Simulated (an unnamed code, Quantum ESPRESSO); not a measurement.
# AlN (Fm-3m): converging a phonon run, part 5 of 5

Which settings are enough for the phonons of AlN (Fm-3m)?

Quantum ESPRESSO 7.5; DFT LDA, scalar-relativistic, plane waves, PseudoDojo norm-conserving pseudopotentials.

So far. Step 26 (Zone-centre response, tr2_ph 1e-20): The highest optical mode without the LO-TO term lies at 483.6 cm⁻¹, +0.0 from the run before; 23 response iterations. Step 27 (The series together: tr2_ph): The loosest runs are far off; in its optical modes the run next to the reference lies 0.00 cm⁻¹ from it.

**28. A second program**

A second program on the same cell, potentials, cutoff and meshes tests the implementation of the phonon response, not its convergence. Its field response is summed in its own way. Its k mesh is centred on Γ.

This step: DFT LDA, scalar-relativistic, plane waves, PseudoDojo norm-conserving pseudopotentials (unnamed code).

input.yaml reads:

```yaml
crystal:
  lattice:
    - [-2.0017560343, 0.0, 2.0017560343]
    - [0.0, 2.0017560343, 2.0017560343]
    - [-2.0017560343, 2.0017560343, 0.0]
  atoms:
    - { symbol: Al, position: [0.5, 0.5, 0.5] }
    - { symbol: "N", position: [0.0, 0.0, 0.0] }
kpoints:
  mp_grid: { grid: [8, 8, 8] }
hamiltonian:
  xc: lda
  pseudopotentials: { kind: nc, accuracy: standard }
scf:
  occupations: { method: fixed }
output:
  eigenvalues: true
basis:
  ecutwfc: 1142.878
phonons:
  method: dfpt
  dielectric: true
  rigid_motions: translations
  raman: true
```

On the command line:

```sh
> dft run input.yaml --threads 2 --pin off --max-ram 4096MiB --backend cpu --events-out ev --progress --plain --runs-dir out
```

Output:

```text
Warning: basis.ecutwfc = 1142.878 eV is below the records' recommended 1142.878222 eV, and the density's cutoff is lower with it unless basis.ecutrho_ratio is high enough to keep the records' density cutoff: compare with a run at a higher cutoff
Engine: dft, aarch64-unknown-linux-gnu
Pseudopotentials: kind: nc
Pseudopotential: Al, nc, valence charge 3, recommended cutoff 598.650497 eV (normal), Al.nc.paw (PseudoDojo's, or run here from an input of PseudoDojo's; its table is named by hamiltonian.pseudopotentials.accuracy)
Pseudopotential: N, nc, valence charge 5, recommended cutoff 1142.878222 eV (normal), N.nc.paw (PseudoDojo's, or run here from an input of PseudoDojo's; its table is named by hamiltonian.pseudopotentials.accuracy)
Functional definition: SPW92
  exchange = slater_x
  correlation = pw_c
Crystal: 2 atoms, lattice volume = 16.042 Å³
Basis set: ecut = 1142.878 eV, 1411 PW (Γ), exchange–correlation on 64×64×64 points (8 copies of the dense FFT grid, shifted against one another)
Bands: 8, of which v1, the nominal top of the filled ones, is band 4 counted from 1 (3 counted from 0)
Symmetry: 48 space group operations
k-points: 59 of 512 (irreducible under 8 space group operations, time reversal used)
Non-local potential: Al, projectors of the file, l = 0: 2, l = 1: 2, l = 2: 2
Non-local potential: N, projectors of the file, l = 0: 2, l = 1: 2
Initial density: superposition of atomic densities (chi_scale 0.1, normalization cell, long waves kept (reshape's long-wave potential 0.00 eV rms))
Initial wavefunctions: pseudopotential atomic-orbital guess
Functional: x = slater, c = lda
SCF iter   1: F=—  HF=-350.451111 eV  |F-HF|=—  |Δ(HF+E_count)|=         —  Δρ=1.44e-1  dr2=3.55e0  ethr=3.10e-3  ⟨swp⟩=5.4  Hψ=3275  notcnv=0  defer=99
preconditioner: auto → none  [insulator: Δε(μ)=6.843 eV  Ē_g=17.965 eV  n_scr=0 (ndim 8)  ℏωp=26.2 eV  f_vac=0.000  ε∞_Penn≈3.1]
SCF iter   2: F=—  HF=-349.397677 eV  |F-HF|=—  |Δ(HF+E_count)|=    1.05e0  Δρ=6.16e-2  dr2=3.14e-1  ethr=3.10e-3  ⟨swp⟩=3.0  Hψ=1505  notcnv=0  defer=110
SCF iter   3: F=—  HF=-349.307504 eV  |F-HF|=—  |Δ(HF+E_count)|=   9.02e-2  Δρ=1.91e-2  dr2=2.67e-2  ethr=3.10e-3  ⟨swp⟩=2.4  Hψ=862  notcnv=0  defer=100
SCF iter   4: F=—  HF=-349.300546 eV  |F-HF|=—  |Δ(HF+E_count)|=   6.96e-3  Δρ=6.72e-4  dr2=1.88e-5  ethr=3.34e-4  ⟨swp⟩=2.0  Hψ=594  notcnv=0  defer=112
SCF iter   5: F=—  HF=-349.300564 eV  |F-HF|=—  |Δ(HF+E_count)|=   1.82e-5  Δρ=1.34e-4  dr2=1.17e-6  ethr=2.35e-7  ⟨swp⟩=2.0  Hψ=714  notcnv=0  defer=112
SCF iter   6: F=—  HF=-349.300564 eV  |F-HF|=—  |Δ(HF+E_count)|=   5.53e-7  Δρ=6.51e-6  dr2=6.67e-9  ethr=1.46e-8  ⟨swp⟩=2.3  Hψ=680  notcnv=0  defer=23
SCF iter   7: F=-349.300564 eV  HF=-349.300564 eV  |F-HF|=1.94e-11  |Δ(HF+E_count)|=   1.69e-9  Δρ=4.65e-7  dr2=2.83e-11  ethr=1.25e-12  ⟨swp⟩=7.7  Hψ=3596  notcnv=0
SCF 1 converged in 7 iterations: F = -349.300564 eV  dr2 = 2.83e-11
DFPT response loops at Γ: preconditioner auto → none (the input reference at scf.mixing.eps_inf says where Resta's filter doesn't serve); β = 0.50; Broyden in place of MSR1
── the response to a field inside a basis, on 14×14×14 k-points: an SCF that follows is theirs, and a resumed run solves both again ──
Bands: 5, of which v1, the nominal top of the filled ones, is band 4 counted from 1 (3 counted from 0)
k-points: 280 of 2744 (irreducible under 12 space group operations)
Initial density: handed on by an earlier stage of this run
Initial wavefunctions: pseudopotential atomic-orbital guess (no wavefunctions were taken with the density)
Eigensolver: Dense (280 Hₖ)
SCF iter   1: F=—  HF=-349.300118 eV  |F-HF|=—  |Δ(HF+E_count)|=         —  Δρ=8.28e-5  dr2=4.94e-7  ethr=1.00e-1
preconditioner: auto → none  [insulator: Δε(μ)=4.868 eV  Ē_g=13.861 eV  n_scr=0 (ndim 8)  ℏωp=26.2 eV  f_vac=0.001  ε∞_Penn≈4.6]
SCF iter   2: F=—  HF=-349.300118 eV  |F-HF|=—  |Δ(HF+E_count)|=   3.52e-8  Δρ=3.79e-5  dr2=6.08e-8  ethr=6.18e-9
SCF iter   3: F=—  HF=-349.300118 eV  |F-HF|=—  |Δ(HF+E_count)|=   2.44e-8  Δρ=2.03e-5  dr2=1.02e-8  ethr=7.60e-10
SCF iter   4: F=—  HF=-349.300118 eV  |F-HF|=—  |Δ(HF+E_count)|=   1.96e-8  Δρ=2.13e-6  dr2=1.19e-10  ethr=1.27e-10
SCF iter   5: F=-349.300118 eV  HF=-349.300118 eV  |F-HF|=3.41e-13  |Δ(HF+E_count)|=  2.19e-10  Δρ=1.07e-7  dr2=3.62e-13  ethr=1.49e-12
SCF 1 converged in 5 iterations: F = -349.300118 eV  dr2 = 3.62e-13
DFPT response loops at Γ: mixed as the last ones told, above
DFPT response loops at Γ: mixed as the last ones told, above
SCF converged after 7 iterations
Free energy (F): -349.300564 eV
Harris-Foulkes:  -349.300564 eV  (|F-HF|=1.94e-11)
Internal energy: -349.300564 eV  (E = F + TS)
E sigma→0 (E₀):  -349.300564 eV
Fermi energy:    11.324318 eV
--- Per-component energies (eV) ---
  E_band       = 39.161168
  E_kinetic    = 228.942767
  E_local      = -160.086569  (includes V_loc(G=0)·N_el)
  E_nonlocal   = -21.194352
  E_hartree    = 59.910876
  E_xc         = -117.740273
  E_vxc        = -128.322359  (∫ρ·V_xc dr)
  E_ewald      = -339.133013
  E_smearing   = -0.000000  (= −TS)
  E_closure    = 0.000000  (closes the sum)
  Σ components = -349.300564   (vs F -349.300564, Δ=0.00e0)
--- Band table (eV; the first three rows and the last of 59) ---
  k-point 0: bands = ["-6.3385", "11.3243", "11.3243", "11.3243", "17.5322", "23.5235", "23.5235", "23.5235"]
  k-point 1: bands = ["-6.0069", "9.8408", "11.1292", "11.1292", "18.3231", "22.3745", "23.9600", "23.9600"]
  k-point 2: bands = ["-5.0587", "6.9474", "10.7062", "10.7062", "18.5001", "22.6293", "23.7400", "23.7400"]
  k-point 58: bands = ["-1.8155", "3.7187", "8.4395", "8.4395", "16.0927", "16.5376", "25.5582", "28.7393"]
--- Phonons (Γ-DFPT): 2 representative perturbations + reference, on 59 of 512 k-points (Σ response iterations 5) ---
  k mesh reduced under 8 symmetry operations, with k and −k counted as one. Each operation leaves every solved perturbation unchanged. A smaller set is not considered because the run solves the response to a homogeneous field
  ASR residual: 9.013e-5 → 0.000e0 eV/Å²; symmetrization residual: 3.754e-7 eV/Å²
  ASR residual per site (eV/Å²): 3.06e-5 9.01e-5
  Γ frequencies (cm⁻¹): 0.00 0.00 0.00 483.60 483.60 483.60
  ε∞ (high-frequency dielectric tensor):
        4.954341     0.000000    -0.000000
        0.000000     4.954341     0.000000
       -0.000000     0.000000     4.954341
  ε⁰ (static dielectric tensor: ions relaxed, cell fixed):
       17.138015     0.000000     0.000000
        0.000000    17.138015    -0.000000
        0.000000    -0.000000    17.138015
  ε⁰ − ε∞ (ionic part):
       12.183673     0.000000     0.000000
        0.000000    12.183673    -0.000000
        0.000000    -0.000000    12.183673
  softest optical mode at Γ: 483.60 cm⁻¹; the repairs (sum rule, projections) moved no ω² at Γ by more than (1.34 cm⁻¹)²
  Born effective charges Z* (e; rows j = field, columns β = displacement):
    site 0:
         2.92666    0.00000    0.00000
         0.00000    2.92666   -0.00000
         0.00000    0.00000    2.92666
    site 1:
        -2.92666   -0.00000   -0.00000
        -0.00000   -2.92666    0.00000
        -0.00000   -0.00000   -2.92666
  Z* charge neutrality: 1.246e-4 e pre-enforcement
  solved inside a basis spanned on kpoints, on 14×14×14 k-points: ε∞ is read to err by 1.2e-2, Z* by 9.2e-3 e (field_mesh: kpoints solves on kpoints); Z* is corrected for what the basis lacks
  Raman tensors (in the event stream and the table raman_tensors.tsv): an entry may err by 1.2e-4 Å², one of the second-order susceptibility by 7.4e-20 pm/V (basis, points and sum rule); their sum over the sites missed zero by 5.356e-21 Å² ahead of its enforcement
  optical modes at Γ without the LO–TO term, one row a degenerate level:
      ω (cm⁻¹)  modes    IR ((D/Å)²/amu)  static Raman (Å⁴/amu)  depolarisation
        483.60      3            64.2953                 0.0000               —
  optical modes at Γ + LO–TO along q̂ = [1.0000, 0.0000, 0.0000]:
      ω (cm⁻¹)  modes    IR ((D/Å)²/amu)  static Raman (Å⁴/amu)  depolarisation
        483.60      2            42.8636                 0.0000               —
        899.45      1            21.4318                 0.0000               —
  optical modes at Γ + LO–TO along q̂ = [0.0000, 1.0000, 0.0000]:
      ω (cm⁻¹)  modes    IR ((D/Å)²/amu)  static Raman (Å⁴/amu)  depolarisation
        483.60      2            42.8636                 0.0000               —
        899.45      1            21.4318                 0.0000               —
  optical modes at Γ + LO–TO along q̂ = [0.0000, 0.0000, 1.0000]:
      ω (cm⁻¹)  modes    IR ((D/Å)²/amu)  static Raman (Å⁴/amu)  depolarisation
        483.60      2            42.8636                 0.0000               —
        899.45      1            21.4318                 0.0000               —
```

Wall time 3.2 min (2 threads of Arm Neoverse N1, shared host); peak memory 0.89 GiB; 6.1 min of CPU time.

Numbers from this step:

- sum-rule residual before enforcement: 9.01e-5 eV/Å²
- miss of the charge sum rule: 1.25e-4 e
- estimated error of the dielectric tensor: 0.01226
- estimated error of the Born charges: 0.009247 e
- mean high-frequency dielectric constant: 4.954
- largest Born charge in size (third of the trace): 2.927 e
- mean static dielectric constant: 17.14
- highest mode moved by the LO-TO term: 899.5 cm⁻¹

Transverse modes. Lines of the infrared spectrum (strongest = 100):

| position (cm⁻¹) | label | IR intensity ((D/Å)²/amu), degenerate modes summed, relative |
| --- | --- | --- |
| 484 | T1u | 100 |

**29. The two compared: QE PseudoDojo and the unnamed code, PseudoDojo**

Worked out from the results:

* root-mean-square difference: 0 cm⁻¹
* largest difference: 0 cm⁻¹

Frequencies side by side, by row:

| q (reciprocal lattice) | mode | QE PseudoDojo (cm⁻¹) | unnamed code, PseudoDojo (cm⁻¹) |
| --- | --- | --- | --- |
| 0 0 0 | 1 | 0 | 0 |
| 0 0 0 | 2 | 0 | 0 |
| 0 0 0 | 3 | 0 | 0 |
| 0 0 0 | 4 | 483.6 | 483.6 |
| 0 0 0 | 5 | 483.6 | 483.6 |
| 0 0 0 | 6 | 483.6 | 483.6 |

The two runs side by side. Further quantities:

| quantity | QE PseudoDojo | unnamed code, PseudoDojo |
| --- | --- | --- |
| mean ε∞ | 4.986 | 4.954 |
| largest Born charge in size (e; the first before, the second after the charge sum rule) | 2.936 | 2.927 |

At the zone centre the largest difference (acoustic modes at Γ apart) is 0.002 % of the highest mode.

**30. Results**

- space group after relaxation: Fm-3m
- volume per atom: 8.02 Å³
- gap on the k-mesh: 4.77 eV
- highest optical zone-centre mode (no LO-TO term): 483.6 cm⁻¹
- highest mode moved by the LO-TO term: 898.4 cm⁻¹
- mean high-frequency dielectric constant: 4.99
- largest Born charge in size (third of the trace): 2.94 e
- mean static dielectric constant: 17.2
- imaginary optical modes at the zone centre (no q mesh in this session): none
- shift between the two tightest values of ecutwfc: 0.060 cm⁻¹
- shift between the two tightest values of tr2_ph: 0 cm⁻¹
- largest difference from the unnamed code, PseudoDojo: 0 cm⁻¹

The step to the tightest tr2_ph moves no mode (acoustic ones at Γ apart) by more than 0.05 cm⁻¹, and from tr2_ph 1e-12 on these modes hold within 1 cm⁻¹ of the tightest run. Over the series in tr2_ph the highest listed mode runs from 478.8 to 819.0 cm⁻¹. The step to the tightest ecutwfc moves no mode (acoustic ones at Γ apart) by more than 0.10 cm⁻¹, and from ecutwfc 67 Ry on these modes hold within 1 cm⁻¹ of the tightest run. Over the series in ecutwfc the highest listed mode runs from 481.8 to 530.9 cm⁻¹. At the LDA level the optical modes of AlN (Fm-3m) at the zone centre (no LO-TO term) lie at 484 cm⁻¹. Along the directions run, the highest mode that the macroscopic field moves lies at 898 cm⁻¹. Lattice motion raises the mean dielectric constant from 4.986 to 17.21. The Born charge of Al is 2.926 e against a formal charge of +3, close to the ionic value. The Lyddane-Sachs-Teller relation holds: (ωLO/ωTO)² is 3.45 and ε₀/ε∞ is 3.45. QE PseudoDojo and the unnamed code, PseudoDojo agree to 0.01 cm⁻¹ (0.002 % of the highest mode compared) on all solved modes but the acoustic ones at Γ, without the LO-TO term. The highest LO mode, which hangs on the field response, is 898 against 899 cm⁻¹. These are harmonic frequencies at zero temperature: anharmonic shifts and linewidths and thermal expansion are left out. The structure comes from a database and need not be the phase that is stable at ambient conditions.

[Host names and launcher messages were left out of these logs when they were recorded.]

[Logs are printed without paths, hosts, clocks, repeated set-up lines and the standing remarks that a program may print on its own settings, such as how far it seeks lower states.]

[Hosts, paths, dates, database ids (printed as entryN), source tags and the programs' standing remarks are cut or masked in the printed files.]
